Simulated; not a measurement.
# Magnetic state of BaFeO3 from several starts, part 2 of 2

Aim: find out whether BaFeO3 carries moments, and which collinear order costs least.

Plane-wave spin-polarised DFT; first run at PBE with U = 4.5 eV on Fe d; each input names its own settings.

So far, largest site moment (μB): step 2 (start 1: ferro +) 3.63; step 3 (start 2: antiferro q=(1/2,1/2,1/2) +−) 3.60.

The database entry behind the starting cell differs from later determinations by our own check (an axis about 1.3 % long against later determinations), so it need not match the best structure at ambient conditions.

## Step 4: Run 3 (antiferro q=(0,1/2,1/2) +−)

Level of this step: PBE with U = 4.5 eV on Fe d; plane-wave spin-polarised DFT, collinear, PAW, self-consistent single point; PAW set soft_1.

The density is converged from the given moments; the state reached depends on that start.

The shells start from the occupation matrices of the lowest run so far, in the hope that the orders share one orbital state.

This order needs a doubled cell of 10 atoms.

This run holds the same structure in another cell (a 8.040 → 4.020 Å, b 5.685 → 8.040 Å, α 60.0 → 45.0°, β 45.0 → 90.0°, γ 45.0 → 90.0°).

Contents of input.yaml:

```yaml
crystal:
  lattice:
    - [4.02, 0.0, 0.0]
    - [0.0, 8.04, 0.0]
    - [0.0, 4.02, 4.02]
  atoms:
    - { symbol: Ba, position: [0.0, 0.0, 0.0] }
    - { symbol: Ba, position: [0.0, 0.5, 0.0] }
    - { symbol: Fe, position: [0.5, 0.0, 0.5], spin: 4.0 }
    - { symbol: Fe, position: [0.5, 0.5, 0.5], spin: -4.0 }
    - { symbol: O, position: [0.5, 0.25, 0.0] }
    - { symbol: O, position: [0.5, 0.75, 0.0] }
    - { symbol: O, position: [0.0, 0.0, 0.5] }
    - { symbol: O, position: [0.0, 0.5, 0.5] }
    - { symbol: O, position: [0.5, 0.75, 0.5] }
    - { symbol: O, position: [0.5, 0.25, 0.5] }
magnetization:
  spin_polarized: true
kpoints:
  mp_grid: { grid: [6, 3, 6] }
hamiltonian:
  xc: pbe
  hubbard:
    occupation_matrices:
      a1_more:
        matrix:
          - [0.9233, 0.0, 0.0, 0.0, 0.0]
          - [0.0, 0.9976, 0.0, 0.0, 0.0]
          - [0.0, 0.0, 0.9976, 0.0, 0.0]
          - [0.0, 0.0, 0.0, 0.9233, 0.0]
          - [0.0, 0.0, 0.0, 0.0, 0.9976]
      a1_less:
        matrix:
          - [0.2876, 0.0, 0.0, 0.0, 0.0]
          - [0.0, 0.1633, 0.0, 0.0, 0.0]
          - [0.0, 0.0, 0.1633, 0.0, 0.0]
          - [0.0, 0.0, 0.0, 0.2876, 0.0]
          - [0.0, 0.0, 0.0, 0.0, 0.1633]
    sites:
      - { site: 2, l: d, u_eff: 4.5, starting_ns: [{ spin: up, occupation_matrix: a1_more }, { spin: down, occupation_matrix: a1_less }] }
      - { site: 3, l: d, u_eff: 4.5, starting_ns: [{ spin: up, occupation_matrix: a1_less }, { spin: down, occupation_matrix: a1_more }] }
    projectors: ortho-atomic
  pseudopotentials: { kind: paw, paw: { folder: soft_1 } }
scf:
  occupations: { method: fermi_dirac, width: 0.05 }
  lower_state_search: "off"
checkpoint:
  write: ground.run
  compress: false
  write_wavefunctions: false
  write_every: 100000
```

On the command line:

```bash
$ dft run input.yaml --threads 4 --pin off --max-ram 8192MiB --backend cpu --events-out ev --progress --plain --runs-dir out
```

Numbers of over 12 decimals in the logs are rounded to 6 here.

What it wrote:

```text
[...]
Crystal: 10 atoms, lattice volume = 129.930 Å³
Basis set: ecut = 420 eV, 2569 PW (Γ)
Bands: 58, of which v1, the nominal top of the filled ones, is band 44 counted from 1 (43 counted from 0)
Symmetry: 16 space group operations
[...]
k-points: 24 of 108
[...]
Starting moments: Σ|m| = 8 μB on 2 of 10 sites
[...]
Free energy (F): -24263.705918 eV
[...]
Internal energy: -24263.655175 eV  (E = F + TS)
E sigma→0 (E₀):  -24263.680546 eV
Entropy (-TS):   -0.050743 eV (-5.074 meV/atom)
Fermi energy:    9.754083 eV
[...]
--- Specified on-site occupations, and those of the state reported ---
  electrons in the specified blocks: 11.8090 specified, 11.8638 found
[...]
Occupation matrices written to <dir>
[key lines of the parts left out:]
SCF converged after 19 iterations
Magnetization: 0.0000 μB (44.0000 up, 44.0000 down)
```

It took 3.8 s on 4 threads of Intel Xeon Platinum 8488C (Sapphire Rapids), shared host; peak memory 0.79 GiB; 14 s of CPU time.

Site moment by atom:

```csv
atom,site moment (μB)
Ba1,0.00
Ba2,0.00
Fe3,3.60
Fe4,-3.60
O5,0.00
O6,0.00
O7,0.09
O8,-0.09
O9,0.00
O10,0.00
```

The run ends antiferromagnetic, with moments up to 3.60 μB, 21.8 meV an atom above the first run in free energy.

## Step 5: Order 4, typed as antiferro q=(0,0,1/2) +−

A self-consistent run from these starting moments shows which magnetic state they lead to.

The shells start from the occupation matrices of the lowest run so far, in the hope that the orders share one orbital state.

This order needs a doubled cell of 10 atoms.

This run holds the same structure in another cell (b 8.040 → 4.020 Å, c 5.685 → 8.040 Å, α 45.0 → 90.0°).

input.yaml, the sections that differ from step 4:

```yaml
crystal:
  lattice:
    - [4.02, 0.0, 0.0]
    - [0.0, 4.02, 0.0]
    - [0.0, 0.0, 8.04]
  atoms:
    - { symbol: Ba, position: [0.0, 0.0, 0.0] }
    - { symbol: Ba, position: [0.0, 0.0, 0.5] }
    - { symbol: Fe, position: [0.5, 0.5, 0.25], spin: 4.0 }
    - { symbol: Fe, position: [0.5, 0.5, 0.75], spin: -4.0 }
    - { symbol: O, position: [0.5, 0.5, 0.0] }
    - { symbol: O, position: [0.5, 0.5, 0.5] }
    - { symbol: O, position: [0.0, 0.5, 0.25] }
    - { symbol: O, position: [0.0, 0.5, 0.75] }
    - { symbol: O, position: [0.5, 0.0, 0.25] }
    - { symbol: O, position: [0.5, 0.0, 0.75] }
kpoints:
  mp_grid: { grid: [6, 6, 3] }
# magnetization, hamiltonian, scf, checkpoint: as in step 4
```

What it wrote:

```text
[...]
Crystal: 10 atoms, lattice volume = 129.930 Å³
Basis set: ecut = 420 eV, 2547 PW (Γ)
Bands: 58, of which v1, the nominal top of the filled ones, is band 44 counted from 1 (43 counted from 0)
Symmetry: 16 space group operations
[...]
k-points: 20 of 108
[...]
Starting moments: Σ|m| = 8 μB on 2 of 10 sites
[...]
Free energy (F): -24263.800670 eV
[...]
Internal energy: -24263.763623 eV  (E = F + TS)
E sigma→0 (E₀):  -24263.782147 eV
Entropy (-TS):   -0.037046 eV (-3.705 meV/atom)
Fermi energy:    9.813292 eV
[...]
--- Specified on-site occupations, and those of the state reported ---
  electrons in the specified blocks: 11.8090 specified, 11.8441 found
[...]
Occupation matrices written to <dir>
[key lines of the parts left out:]
SCF converged after 15 iterations
Magnetization: 0.0000 μB (44.0000 up, 44.0000 down)
```

Run time: 3 s. Hardware: 4 threads; peak memory 0.74 GiB.

The run ends antiferromagnetic, with moments up to 3.60 μB, 12.4 meV an atom above the first run in free energy.

## Step 6: Energies of the orders

Lowest of the starts tried; no proof of the ground state. Ranking, by row:

```csv
typed order,final state,order kept,energy over the lowest (meV an atom),energy (meV a magnetic atom),largest moment (μB),net moment (μB a cell),atoms
ferro +,ferromagnetic,yes,0,0,3.626,4.146,5
"antiferro q=(0,0,1/2) +-",antiferromagnetic,yes,12.35,61.76,3.599,0,10
"antiferro q=(0,1/2,1/2) +-",antiferromagnetic,yes,21.83,109.1,3.597,0,10
"antiferro q=(1/2,1/2,1/2) +-",antiferromagnetic,yes,35.49,177.4,3.596,0,10
```

## Step 7: Do the couplings give these energies?

Couplings from a run on the lowest state (constrained moments), the nearest shells, then any above a tenth of the largest J:

```
 pair  distance (Å)  mean J (meV)  range within the shell (meV)
Fe–Fe          4.02          16.8                             0
Fe–Fe          5.69        -0.871                             0
Fe–Fe          6.96        0.0508                             0
Fe–Fe          8.04          1.58                             0
Fe–Fe          8.99       -0.0778                             0
```

With E = −Σ J e·e over ordered pairs, summed pair by pair out to 9.85 Å, the orders cost (meV a magnetic atom):

```
                 typed order  self-consistent  from the couplings
                     ferro +              0.0                 0.0
    antiferro q=(0,0,1/2) +-             61.8                53.3
  antiferro q=(0,1/2,1/2) +-            109.1               118.3
antiferro q=(1/2,1/2,1/2) +-            177.4               198.4
```

## Step 8: Outcome

```yaml
lowest_state_found: ferromagnetic (typed ferro +)
largest_site_moment_in_that_state: 3.63 μB
net_moment_a_cell_in_that_state: 4.15 μB
next_state: antiferromagnetic, 61.8 meV a magnetic atom higher
```

Of the runs that finished, the ferromagnetic state from the start «ferro +» lies lowest, with moments up to 3.63 μB, 62 meV a magnetic atom below the next, an antiferromagnetic state. The moments on Fe change by no more than 1 % between the orders, so they keep their size. The couplings rank the orders as the self-consistent runs do; the largest miss is 20.9 meV, on an order at 177 meV.

**Limits.** Only free energies at a smearing of 0.05 eV are compared; with states at the Fermi level the differences shift at zero width. Only 4 distinct collinear end states were compared; further patterns, canted and longer-period orders are not in the ranking. The cell is a database entry; whether it is the phase that this substance takes at low temperature was not checked, so the results belong to this structure alone. This state has no gap, for one spin at least. Whether the real crystal is a metal was not checked: correlation or a distortion that this level or cell lacks can open a gap in such compounds, and a U can create order in a metal.

[Logs and program files are shortened in this print: banners, set-up blocks, solver, clock and traceback lines can be left out without a mark of their own.]

[Logs are printed without paths, hosts, clocks, repeated set-up lines and the standing remarks that a program may print on its own settings, such as how far it seeks lower states.]

[Hosts, paths, dates, database ids (printed as entryN), source tags and the programs' standing remarks are cut or masked in the printed files.]

[Where a cell is said to come from a database of computed structures, the database is the Materials Project.]
